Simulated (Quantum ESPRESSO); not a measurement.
# Monolayer CaHI: surface electronic structure, part 4 of 10

Wanted: the bands by layer, the work function or ionisation potential, and valence spectra of monolayer CaHI.

Quantum ESPRESSO 7.5; DFT, PBEsol, plane waves, ultrasoft GBRV pseudopotentials, scalar-relativistic (the session's first sound run).

So far, gap on the k-mesh (eV): step 2 (the crystal that the slab is cut from) 3.22.

## 6. Projected DOS and spectra

projwfc.x splits the states by atom and shell, which the spectra need, since each shell has its own cross section.

projwfc.in

```
&projwfc
  prefix = 'pes'
  outdir = './tmp'
  filpdos = 'pes'
  ngauss = 0
  degauss = 0.00882
  DeltaE = 0.05
  Emin = -30.33
  Emax = 11.67
/
```

Started as:

```sh
$ OMP_NUM_THREADS=1 mpirun -n 4 projwfc.x -in projwfc.in > projwfc.out
```

What it wrote:

```text
[banner, memory and clock lines left out]
Program PROJWFC v.7.5 starts

          URL

     ./tmp/pes.save/

     IMPORTANT: XC functional enforced from input :
     Exchange-correlation= PBESOL
                           (   1   4  10   8   0   0   0)
     Any further DFT definition will be discarded
     Please, verify this is what you really want

     Check: negative core charge=   -0.000002

     negative rho (up, down):  1.142E-04 0.000E+00

     Gaussian broadening (read from input): ngauss,degauss=   0    0.008820

     Calling projwave ....
     one sub-group per band group will be used

     linear algebra parallelized on   4 procs

  Problem Sizes
  natomwfc =           30
  nx       =           15
  nbnd     =           27
  nkstot   =           15
  npwx     =         2327
  nkb      =           76

     Atomic states used for projection
     (read from pseudopotential files):

     state #   1: atom   1 (I  ), wfc  1 (l=0 m= 1)
     state #   2: atom   1 (I  ), wfc  2 (l=1 m= 1)
     state #   3: atom   1 (I  ), wfc  2 (l=1 m= 2)
     state #   4: atom   1 (I  ), wfc  2 (l=1 m= 3)
     state #   5: atom   2 (Ca ), wfc  1 (l=0 m= 1)
     state #   6: atom   2 (Ca ), wfc  2 (l=1 m= 1)
     state #   7: atom   2 (Ca ), wfc  2 (l=1 m= 2)
     state #   8: atom   2 (Ca ), wfc  2 (l=1 m= 3)
     state #   9: atom   2 (Ca ), wfc  3 (l=0 m= 1)
     state #  10: atom   2 (Ca ), wfc  4 (l=2 m= 1)
     state #  11: atom   2 (Ca ), wfc  4 (l=2 m= 2)
     state #  12: atom   2 (Ca ), wfc  4 (l=2 m= 3)
     state #  13: atom   2 (Ca ), wfc  4 (l=2 m= 4)
     state #  14: atom   2 (Ca ), wfc  4 (l=2 m= 5)
     state #  15: atom   3 (H  ), wfc  1 (l=0 m= 1)
     state #  16: atom   4 (H  ), wfc  1 (l=0 m= 1)
     state #  17: atom   5 (Ca ), wfc  1 (l=0 m= 1)
     state #  18: atom   5 (Ca ), wfc  2 (l=1 m= 1)
     state #  19: atom   5 (Ca ), wfc  2 (l=1 m= 2)
     state #  20: atom   5 (Ca ), wfc  2 (l=1 m= 3)
     state #  21: atom   5 (Ca ), wfc  3 (l=0 m= 1)
     state #  22: atom   5 (Ca ), wfc  4 (l=2 m= 1)
     state #  23: atom   5 (Ca ), wfc  4 (l=2 m= 2)
     state #  24: atom   5 (Ca ), wfc  4 (l=2 m= 3)
     state #  25: atom   5 (Ca ), wfc  4 (l=2 m= 4)
     state #  26: atom   5 (Ca ), wfc  4 (l=2 m= 5)
     state #  27: atom   6 (I  ), wfc  1 (l=0 m= 1)
     state #  28: atom   6 (I  ), wfc  2 (l=1 m= 1)
     state #  29: atom   6 (I  ), wfc  2 (l=1 m= 2)
     state #  30: atom   6 (I  ), wfc  2 (l=1 m= 3)

 k =   0.0000000000  0.0000000000  0.0000000000
==== e(   1) =   -40.63148 eV ====
     psi = 0.481*[#   5]+0.481*[#  17]+0.009*[#  15]+0.009*[#  16]+0.008*[#   9]
          +0.008*[#  21]
    |psi|^2 = 1.000
==== e(   2) =   -40.60510 eV ====
     psi = 0.496*[#   5]+0.496*[#  17]+0.002*[#  10]+0.002*[#  22]
    |psi|^2 = 1.000
==== e(   3) =   -21.85455 eV ====
     psi = 0.490*[#   6]+0.490*[#  18]+0.008*[#  15]+0.008*[#  16]+0.001*[#   1]
          +0.001*[#  27]
    |psi|^2 = 1.000
==== e(   4) =   -21.72487 eV ====
     psi = 0.495*[#   6]+0.495*[#  18]+0.004*[#   9]+0.004*[#  21]+0.001*[#   1]
          +0.001*[#  27]
    |psi|^2 = 1.000
==== e(   5) =   -21.71742 eV ====
     psi = 0.249*[#   7]+0.249*[#   8]+0.249*[#  19]+0.249*[#  20]
    |psi|^2 = 1.000
==== e(   6) =   -21.71742 eV ====
     psi = 0.249*[#   7]+0.249*[#   8]+0.249*[#  19]+0.249*[#  20]
    |psi|^2 = 1.000
==== e(   7) =   -21.64772 eV ====
     psi = 0.249*[#   7]+0.249*[#   8]+0.249*[#  19]+0.249*[#  20]
    |psi|^2 = 1.000
==== e(   8) =   -21.64772 eV ====
     psi = 0.249*[#   7]+0.249*[#   8]+0.249*[#  19]+0.249*[#  20]
    |psi|^2 = 1.000
==== e(   9) =   -13.37276 eV ====
     psi = 0.404*[#   1]+0.404*[#  27]+0.093*[#   9]+0.093*[#  21]+0.002*[#   5]
          +0.002*[#  17]
    |psi|^2 = 0.999
==== e(  10) =   -13.32363 eV ====
     psi = 0.413*[#   1]+0.413*[#  27]+0.078*[#   9]+0.078*[#  21]+0.005*[#  10]
          +0.005*[#  22]+0.003*[#   6]+0.003*[#  18]
    |psi|^2 = 1.000
==== e(  11) =    -5.71953 eV ====
     psi = 0.202*[#  15]+0.202*[#  16]+0.122*[#   9]+0.122*[#  21]+0.107*[#   2]
          +0.107*[#  28]+0.032*[#   1]+0.032*[#  27]+0.016*[#   5]+0.016*[#  17]
          +0.015*[#  10]+0.015*[#  22]+0.006*[#   6]+0.006*[#  18]
    |psi|^2 = 0.997
==== e(  12) =    -3.68257 eV ====
     psi = 0.392*[#   2]+0.392*[#  28]+0.089*[#  10]+0.089*[#  22]+0.008*[#   9]
          +0.008*[#  21]+0.007*[#   1]+0.007*[#  27]+0.002*[#   5]+0.002*[#  17]

    |psi|^2 = 0.997
==== e(  13) =    -2.57856 eV ====
     psi = 0.276*[#  15]+0.276*[#  16]+0.223*[#  13]+0.223*[#  25]
    |psi|^2 = 0.998
==== e(  14) =    -2.09574 eV ====
     psi = 0.362*[#   2]+0.362*[#  28]+0.108*[#  15]+0.108*[#  16]+0.013*[#   9]
          +0.013*[#  21]+0.007*[#  10]+0.007*[#  22]+0.004*[#   1]+0.004*[#  27]
          +0.003*[#   6]+0.003*[#  18]+0.001*[#   5]+0.001*[#  17]
    |psi|^2 = 0.995
==== e(  15) =    -2.02913 eV ====
     psi = 0.231*[#   3]+0.231*[#   4]+0.231*[#  29]+0.231*[#  30]+0.017*[#  11]
          +0.017*[#  12]+0.017*[#  23]+0.017*[#  24]
    |psi|^2 = 0.995
==== e(  16) =    -2.02913 eV ====
     psi = 0.231*[#   3]+0.231*[#   4]+0.231*[#  29]+0.231*[#  30]+0.017*[#  11]
          +0.017*[#  12]+0.017*[#  23]+0.017*[#  24]
    |psi|^2 = 0.995
[...]
psi = 0.237*[#   3]+0.237*[#   4]+0.237*[#  29]+0.237*[#  30]+0.010*[#  11]
          +0.010*[#  12]+0.010*[#  23]+0.010*[#  24]
[...]
psi = 0.237*[#   3]+0.237*[#   4]+0.237*[#  29]+0.237*[#  30]+0.010*[#  11]
          +0.010*[#  12]+0.010*[#  23]+0.010*[#  24]
[...]
psi = 0.441*[#  13]+0.441*[#  25]
[...]
psi = 0.326*[#  10]+0.326*[#  22]+0.087*[#   2]+0.087*[#  28]+0.005*[#   1]
          +0.005*[#  27]
[...]
psi = 0.222*[#  11]+0.222*[#  12]+0.222*[#  23]+0.222*[#  24]+0.008*[#   3]
          +0.008*[#   4]+0.008*[#  29]+0.008*[#  30]
[...]
psi = 0.222*[#  11]+0.222*[#  12]+0.222*[#  23]+0.222*[#  24]+0.008*[#   3]
          +0.008*[#   4]+0.008*[#  29]+0.008*[#  30]
[...]
psi = 0.353*[#   9]+0.353*[#  21]+0.061*[#   1]+0.061*[#  27]+0.016*[#  10]
          +0.016*[#  22]+0.003*[#   2]+0.003*[#  28]+0.001*[#   5]+0.001*[#   6]
          +0.001*[#  17]+0.001*[#  18]
[...]
+0.039*[#  16]+0.028*[#   1]+0.028*[#  27]
[...]
+0.001*[#  28]
[...]
psi = 0.492*[#  14]+0.492*[#  26]
[...]
+0.011*[#  28]+0.009*[#   1]+0.009*[#  27]
[...]
k =   0.0000000000  0.1250000000  0.0000000000
[...]
+0.007*[#  21]
[...]
+0.001*[#   3]+0.001*[#   4]+0.001*[#  29]+0.001*[#  30]
[...]
+0.001*[#  27]+0.001*[#  28]
[...]
+0.001*[#  27]+0.001*[#  28]
[...]
psi = 0.250*[#   7]+0.250*[#   8]+0.250*[#  19]+0.250*[#  20]
[...]
psi = 0.250*[#   7]+0.250*[#   8]+0.250*[#  19]+0.250*[#  20]
[...]
+0.001*[#  19]+0.001*[#  20]
[...]
+0.001*[#  19]+0.001*[#  20]
[...]
+0.003*[#  19]+0.003*[#  20]
[...]
+0.003*[#  19]+0.003*[#  20]
[...]
+0.001*[#   6]+0.001*[#  18]
[...]
+0.001*[#   6]+0.001*[#  18]
[...]
+0.001*[#   3]+0.001*[#   4]+0.001*[#  29]+0.001*[#  30]
[...]
k =   0.1250000000  0.1250000000  0.0000000000
[...]
k =   0.1250000000  0.2500000000  0.0000000000
[...]
k =   0.1250000000  0.3750000000  0.0000000000
[...]
k =   0.1250000000 -0.5000000000  0.0000000000
[...]
k =   0.2500000000  0.2500000000  0.0000000000
[...]
psi = 0.490*[#   5]+0.490*[#  17]+0.006*[#  15]+0.006*[#  16]
[...]
psi = 0.492*[#   5]+0.492*[#  17]+0.004*[#   9]+0.004*[#  21]
[...]
psi = 0.248*[#   7]+0.248*[#   8]+0.248*[#  19]+0.248*[#  20]
[...]
k =   0.2500000000  0.3750000000  0.0000000000
[...]
psi = 0.490*[#   5]+0.490*[#  17]+0.005*[#   9]+0.005*[#  21]
[...]
k =   0.2500000000 -0.5000000000  0.0000000000
[...]
+0.015*[#  23]+0.015*[#  24]+0.002*[#  15]+0.002*[#  16]
[...]
k =   0.3750000000  0.3750000000  0.0000000000
[...]
+0.002*[#   7]+0.002*[#   8]+0.002*[#  19]+0.002*[#  20]
[...]
+0.002*[#  24]
[...]
+0.005*[#  21]
[...]
+0.006*[#  15]+0.006*[#  16]
[...]
k =   0.3750000000 -0.5000000000  0.0000000000
[...]
+0.002*[#  26]
[...]
+0.002*[#  26]
[...]
+0.001*[#  29]+0.001*[#  30]
[...]
+0.001*[#  29]+0.001*[#  30]
[...]
+0.049*[#  18]
[...]
+0.049*[#  18]
[...]
+0.002*[#  22]
[...]
+0.002*[#  22]
[...]
+0.002*[#  15]+0.002*[#  16]+0.001*[#   5]+0.001*[#  17]
[...]
+0.002*[#  15]+0.002*[#  16]+0.001*[#   5]+0.001*[#  17]
[...]
+0.009*[#  21]+0.008*[#  14]+0.008*[#  26]
[...]
+0.005*[#  15]+0.005*[#  16]
[...]
k =  -0.5000000000 -0.5000000000  0.0000000000
[...]
+0.002*[#  26]+0.001*[#  10]+0.001*[#  22]
[...]
+0.002*[#  26]+0.001*[#  10]+0.001*[#  22]
[...]
psi = 0.498*[#   6]+0.498*[#  18]+0.001*[#  14]+0.001*[#  26]
[...]
psi = 0.498*[#   6]+0.498*[#  18]+0.001*[#  14]+0.001*[#  26]
[...]
+0.001*[#   4]+0.001*[#  29]+0.001*[#  30]
[...]
+0.001*[#   4]+0.001*[#  29]+0.001*[#  30]
[...]
psi = 0.461*[#   1]+0.461*[#  27]+0.038*[#  14]+0.038*[#  26]
[...]
psi = 0.461*[#   1]+0.461*[#  27]+0.038*[#  14]+0.038*[#  26]
[...]
+0.004*[#  11]+0.004*[#  12]+0.004*[#  23]+0.004*[#  24]
[...]
+0.004*[#  11]+0.004*[#  12]+0.004*[#  23]+0.004*[#  24]
[...]
+0.002*[#  19]+0.002*[#  20]
[...]
+0.002*[#  19]+0.002*[#  20]
[...]
+0.084*[#  24]+0.013*[#   3]+0.013*[#   4]+0.013*[#  29]+0.013*[#  30]
          +0.004*[#   7]+0.004*[#   8]+0.004*[#  19]+0.004*[#  20]
[...]
+0.084*[#  24]+0.013*[#   3]+0.013*[#   4]+0.013*[#  29]+0.013*[#  30]
          +0.004*[#   7]+0.004*[#   8]+0.004*[#  19]+0.004*[#  20]
[...]
+0.009*[#  27]+0.007*[#  10]+0.007*[#  22]+0.004*[#   9]+0.004*[#  21]

[...]
psi = 0.398*[#   2]+0.398*[#  28]+0.079*[#  14]+0.079*[#  26]+0.009*[#   1]
          +0.009*[#  27]+0.007*[#  10]+0.007*[#  22]+0.004*[#   9]+0.004*[#  21]

[...]
psi = 0.211*[#   9]+0.211*[#  21]+0.152*[#  10]+0.152*[#  22]+0.057*[#  14]
          +0.057*[#  26]+0.047*[#   2]+0.047*[#  28]+0.008*[#   1]+0.008*[#  27]

[...]
==== e(  20) =     2.06572 eV ====
     psi = 0.211*[#   9]+0.211*[#  21]+0.152*[#  10]+0.152*[#  22]+0.057*[#  14]
          +0.057*[#  26]+0.047*[#   2]+0.047*[#  28]+0.008*[#   1]+0.008*[#  27]

    |psi|^2 = 0.952
==== e(  21) =     3.52755 eV ====
     psi = 0.217*[#  14]+0.217*[#  26]+0.046*[#   2]+0.046*[#  28]+0.032*[#   9]
          +0.032*[#  21]+0.015*[#   1]+0.015*[#  27]+0.010*[#  10]+0.010*[#  22]
          +0.002*[#   5]+0.002*[#  17]
    |psi|^2 = 0.645
==== e(  22) =     3.52755 eV ====
     psi = 0.217*[#  14]+0.217*[#  26]+0.046*[#   2]+0.046*[#  28]+0.031*[#   9]
          +0.031*[#  21]+0.015*[#   1]+0.015*[#  27]+0.011*[#  10]+0.011*[#  22]
          +0.002*[#   5]+0.002*[#  17]
    |psi|^2 = 0.645
==== e(  23) =     4.72905 eV ====
     psi = 0.106*[#  11]+0.106*[#  12]+0.106*[#  23]+0.106*[#  24]+0.023*[#   3]
          +0.023*[#   4]+0.023*[#  29]+0.023*[#  30]
    |psi|^2 = 0.518
==== e(  24) =     4.72913 eV ====
     psi = 0.106*[#  11]+0.106*[#  12]+0.106*[#  23]+0.106*[#  24]+0.023*[#   3]
          +0.023*[#   4]+0.023*[#  29]+0.023*[#  30]
    |psi|^2 = 0.517
==== e(  25) =     5.17352 eV ====
     psi = 0.499*[#  13]+0.499*[#  25]
    |psi|^2 = 0.998
==== e(  26) =     5.17352 eV ====
     psi = 0.499*[#  13]+0.499*[#  25]
    |psi|^2 = 0.998
==== e(  27) =     5.19926 eV ====
     psi = 0.324*[#  10]+0.324*[#  22]+0.124*[#   9]+0.124*[#  21]+0.020*[#  14]
          +0.020*[#  26]+0.004*[#   5]+0.004*[#  17]
    |psi|^2 = 0.947

Lowdin Charges:

     Atom #   1: total charge =   7.1376, s =  1.8327,
     Atom #   1: total charge =   7.1376, p =  5.3049, pz=  1.7840, px=  1.7605, py=  1.7605,
     Atom #   1: total charge =   7.1376, d =  0.0000, dz2=  0.0000, dxz=  0.0000, dyz=  0.0000, dx2-y2=  0.0000, dxy=  0.0000,
     Atom #   2: total charge =   9.5197, s =  2.4107,
     Atom #   2: total charge =   9.5197, p =  5.9933, pz=  1.9977, px=  1.9978, py=  1.9978,
     Atom #   2: total charge =   9.5197, d =  1.1156, dz2=  0.1023, dxz=  0.2723, dyz=  0.2723, dx2-y2=  0.2613, dxy=  0.2074,
     Atom #   3: total charge =   1.2945, s =  1.2945,
     Atom #   3: total charge =   1.2945, p =  0.0000, pz=  0.0000, px=  0.0000, py=  0.0000,
     Atom #   3: total charge =   1.2945, d =  0.0000, dz2=  0.0000, dxz=  0.0000, dyz=  0.0000, dx2-y2=  0.0000, dxy=  0.0000,
     Atom #   4: total charge =   1.2945, s =  1.2945,
     Atom #   4: total charge =   1.2945, p =  0.0000, pz=  0.0000, px=  0.0000, py=  0.0000,
     Atom #   4: total charge =   1.2945, d =  0.0000, dz2=  0.0000, dxz=  0.0000, dyz=  0.0000, dx2-y2=  0.0000, dxy=  0.0000,
     Atom #   5: total charge =   9.5197, s =  2.4107,
     Atom #   5: total charge =   9.5197, p =  5.9933, pz=  1.9977, px=  1.9978, py=  1.9978,
     Atom #   5: total charge =   9.5197, d =  1.1156, dz2=  0.1023, dxz=  0.2723, dyz=  0.2723, dx2-y2=  0.2613, dxy=  0.2074,
     Atom #   6: total charge =   7.1376, s =  1.8327,
     Atom #   6: total charge =   7.1376, p =  5.3049, pz=  1.7840, px=  1.7605, py=  1.7605,
     Atom #   6: total charge =   7.1376, d =  0.0000, dz2=  0.0000, dxz=  0.0000, dyz=  0.0000, dx2-y2=  0.0000, dxy=  0.0000,
     Spilling Parameter:   0.0027
```

Run time: 1.3 s. Hardware: 4 MPI ranks of Arm Neoverse V1, shared host; 4.9 s of CPU time.

This step gave:

| Quantity | Value |
| --- | --- |
| zero of energy | valence-band maximum |
| gap from the DOS mesh | 3.743 eV |
| share of occupied states in no projected shell | 0.003 of the occupied states in the window |

The DOS has structure finer than the step of the table below, so its rows give means over 1 eV, whole bins alone (the curve runs from -21.9 to 5.95 eV). Peaks (eV: height): total -19.9: 41.0, -1.5: 8.84, -0.7: 7.93, 4.3: 10.1; I 5p -2.5: 2.16, -1.5: 6.56, -0.7: 5.28, -0.2: 5.44; I 5s -11.1: 7.14; H 1s -3.2: 0.686, -2.8: 0.503, -1.8: 1.05, -0.8: 1.63; Ca 3d -0.8: 1.37, 4.3: 7.89, 5.3: 4.1.

* holds the states left over by the projection beside any projected weight of its own. The DOS by E, zero at the valence-band maximum; means over each step; 7 of 8 lines; values in states/eV/cell:

| E (eV) | total | I 5p | I 5s | H 1s | Ca 3d | Ca 4s | Ca 4p/3d* |
| --- | --- | --- | --- | --- | --- | --- | --- |
| -21 | 0 | 0 | 0 | 0 | 0 | 0 | 0 |
| -20 | 12.0 | 0.0310 | 0.00930 | 0.0549 | 0.0249 | 0.0157 | 0 |
| -19 | 0.00516 | 8.4e-6 | 0 | 0 | 0 | 2.8e-6 | 0 |
| -18 | 0 | 0 | 0 | 0 | 0 | 0 | 0 |
| -17 | 0 | 0 | 0 | 0 | 0 | 0 | 0 |
| -16 | 0 | 0 | 0 | 0 | 0 | 0 | 0 |
| -15 | 0 | 0 | 0 | 0 | 0 | 0 | 0 |
| -14 | 0 | 0 | 0 | 0 | 0 | 0 | 0 |
| -13 | 0 | 0 | 0 | 0 | 0 | 0 | 0 |
| -12 | 0.157 | 2.6e-4 | 0.130 | 5.5e-5 | 0.00205 | 0.0242 | 8.4e-4 |
| -11 | 3.84 | 0.0134 | 3.42 | 0.00536 | 0.194 | 0.187 | 0.0212 |
| -10 | 2.1e-4 | 0 | 1.9e-4 | 0 | 1.6e-5 | 0 | 0 |
| -9 | 0 | 0 | 0 | 0 | 0 | 0 | 0 |
| -8 | 0 | 0 | 0 | 0 | 0 | 0 | 0 |
| -7 | 0 | 0 | 0 | 0 | 0 | 0 | 0 |
| -6 | 0 | 0 | 0 | 0 | 0 | 0 | 0 |
| -5 | 0 | 0 | 0 | 0 | 0 | 0 | 0 |
| -4 | 0.387 | 0.0812 | 0.0197 | 0.151 | 0.0218 | 0.107 | 0.00579 |
| -3 | 2.18 | 1.04 | 0.0273 | 0.474 | 0.217 | 0.396 | 0.0314 |
| -2 | 4.30 | 3.13 | 0.0184 | 0.534 | 0.450 | 0.0950 | 0.0757 |
| -1 | 5.73 | 3.68 | 0.0288 | 0.961 | 0.960 | 0.0448 | 0.0588 |
| 0 | 3.39 | 2.62 | 0.00814 | 0.386 | 0.335 | 0.0130 | 0.0260 |
| 1 | 0 | 0 | 0 | 0 | 0 | 0 | 0 |
| 2 | 0 | 0 | 0 | 0 | 0 | 0 | 0 |
| 3 | 3.7e-4 | 0 | 0 | 0 | 3.3e-4 | 0 | 4.3e-5 |
| 4 | 3.39 | 0.208 | 0.0267 | 0.0146 | 2.59 | 0.199 | 0.358 |
| 5 | 5.02 | 0.276 | 0.0814 | 0.0184 | 3.87 | 0.183 | 0.581 |

Sums over each group's atoms; a table of it gives point samples, which can step over narrow peaks. DOS of the group against E, zero at the valence-band maximum; 7 of 11 lines; values in states/eV:

| E (eV) | layer 1: I 5p | other layers: I 5p | layer 3: H 1s | layer 1: I 5s | other layers: I 5s | layer 2: Ca 3d | other layers: Ca 3d |
| --- | --- | --- | --- | --- | --- | --- | --- |
| -21 | 0 | 0 | 0 | 0 | 0 | 0 | 0 |
| -20 | 0.0385 | 0.0385 | 0.198 | 0.0128 | 0.0128 | 0.0307 | 0.0307 |
| -19 | 0 | 0 | 0 | 0 | 0 | 0 | 0 |
| -18 | 0 | 0 | 0 | 0 | 0 | 0 | 0 |
| -17 | 0 | 0 | 0 | 0 | 0 | 0 | 0 |
| -16 | 0 | 0 | 0 | 0 | 0 | 0 | 0 |
| -15 | 0 | 0 | 0 | 0 | 0 | 0 | 0 |
| -14 | 0 | 0 | 0 | 0 | 0 | 0 | 0 |
| -13 | 0 | 0 | 0 | 0 | 0 | 0 | 0 |
| -12 | 0 | 0 | 0 | 0 | 0 | 0 | 0 |
| -11 | 0.0134 | 0.0134 | 0.0121 | 3.15 | 3.15 | 0.212 | 0.212 |
| -10 | 0 | 0 | 0 | 0 | 0 | 0 | 0 |
| -9 | 0 | 0 | 0 | 0 | 0 | 0 | 0 |
| -8 | 0 | 0 | 0 | 0 | 0 | 0 | 0 |
| -7 | 0 | 0 | 0 | 0 | 0 | 0 | 0 |
| -6 | 0 | 0 | 0 | 0 | 0 | 0 | 0 |
| -5 | 0 | 0 | 0 | 0 | 0 | 0 | 0 |
| -4 | 0.00914 | 0.00914 | 0.0345 | 0.00262 | 0.00262 | 0.00152 | 0.00152 |
| -3 | 0.403 | 0.403 | 0.402 | 0.00925 | 0.00925 | 0.0943 | 0.0943 |
| -2 | 1.75 | 1.75 | 0.489 | 0.00654 | 0.00654 | 0.202 | 0.202 |
| -1 | 0.741 | 0.741 | 0.730 | 0.0101 | 0.0101 | 0.346 | 0.346 |
| 0 | 1.86 | 1.86 | 0.355 | 8.8e-4 | 8.8e-4 | 0.151 | 0.151 |
| 1 | 0 | 0 | 0 | 0 | 0 | 0 | 0 |
| 2 | 0 | 0 | 0 | 0 | 0 | 0 | 0 |
| 3 | 0 | 0 | 0 | 0 | 0 | 0 | 0 |
| 4 | 0.0497 | 0.0497 | 0.0103 | 0.00928 | 0.00928 | 0.537 | 0.537 |
| 5 | 0.129 | 0.129 | 0.00716 | 0.0347 | 0.0347 | 1.53 | 1.53 |

Simulated valence spectra by photon energy, shown to 13 eV, since a deeper line would dwarf them at some energies; the 100 % can be that line's tail at the edge; this run's widths, added to any smearing of the DOS itself: Gaussian 0.6 eV, Lorentzian 0.1 eV plus 0.03 an eV of depth. The intensity by binding energy, zero at the valence-band maximum; values in % of the maximum within 13 eV:

| binding energy (eV) | 21.2 eV | 40.8 eV | 250 eV | 1486.7 eV | 8047.8 eV |
| --- | --- | --- | --- | --- | --- |
| -1.0 | 1.71 | 1.60 | 1.89 | 1.93 | 1.09 |
| -0.5 | 9.00 | 7.48 | 7.89 | 10.2 | 5.79 |
| 0.0 | 59.2 | 49.5 | 49.0 | 65.5 | 37.2 |
| 0.5 | 99.3 | 96.3 | 83.4 | 99.3 | 56.6 |
| 1.0 | 83.1 | 88.5 | 70.9 | 77.0 | 43.9 |
| 1.5 | 91.7 | 87.4 | 78.7 | 95.1 | 54.2 |
| 2.0 | 66.4 | 58.6 | 56.2 | 71.5 | 40.8 |
| 2.5 | 39.1 | 34.0 | 33.9 | 42.6 | 24.3 |
| 3.0 | 29.0 | 28.7 | 26.1 | 27.9 | 16.1 |
| 3.5 | 17.1 | 18.2 | 15.7 | 14.5 | 8.71 |
| 4.0 | 5.54 | 5.78 | 5.61 | 4.83 | 2.99 |
| 4.5 | 1.40 | 1.50 | 2.14 | 1.62 | 0.970 |
| 5.0 | 0.702 | 0.807 | 1.63 | 1.07 | 0.643 |
| 5.5 | 0.470 | 0.592 | 1.54 | 0.911 | 0.563 |
| 6.0 | 0.346 | 0.486 | 1.55 | 0.862 | 0.554 |
| 6.5 | 0.267 | 0.431 | 1.63 | 0.876 | 0.590 |
| 7.0 | 0.214 | 0.406 | 1.77 | 0.944 | 0.671 |
| 7.5 | 0.176 | 0.404 | 1.98 | 1.07 | 0.810 |
| 8.0 | 0.147 | 0.428 | 2.30 | 1.30 | 1.04 |
| 8.5 | 0.125 | 0.486 | 2.79 | 1.68 | 1.44 |
| 9.0 | 0.108 | 0.609 | 3.64 | 2.39 | 2.18 |
| 9.5 | 0.0943 | 0.894 | 5.41 | 3.96 | 3.84 |
| 10.0 | - | 1.84 | 10.9 | 9.04 | 9.28 |
| 10.5 | - | 6.72 | 38.5 | 35.1 | 37.3 |
| 11.0 | - | 16.1 | 95.7 | 89.4 | 95.6 |
| 11.5 | - | 10.5 | 67.5 | 62.6 | 66.6 |
| 12.0 | - | 3.00 | 20.2 | 17.3 | 17.8 |
| 12.5 | - | 1.25 | 8.75 | 5.98 | 5.66 |

[end of part 4 of 10]

[Logs are printed without paths, hosts, clocks, repeated set-up lines and the standing remarks that a program may print on its own settings, such as how far it seeks lower states.]

[Hosts, paths, dates, database ids (printed as entryN), source tags and the programs' standing remarks are cut or masked in the printed files.]

[Maps of the electrostatic potential energy from the unnamed code leave out the sawtooth potential of an applied field or a dipole correction, so their vacuum need not be flat; work functions include it.]
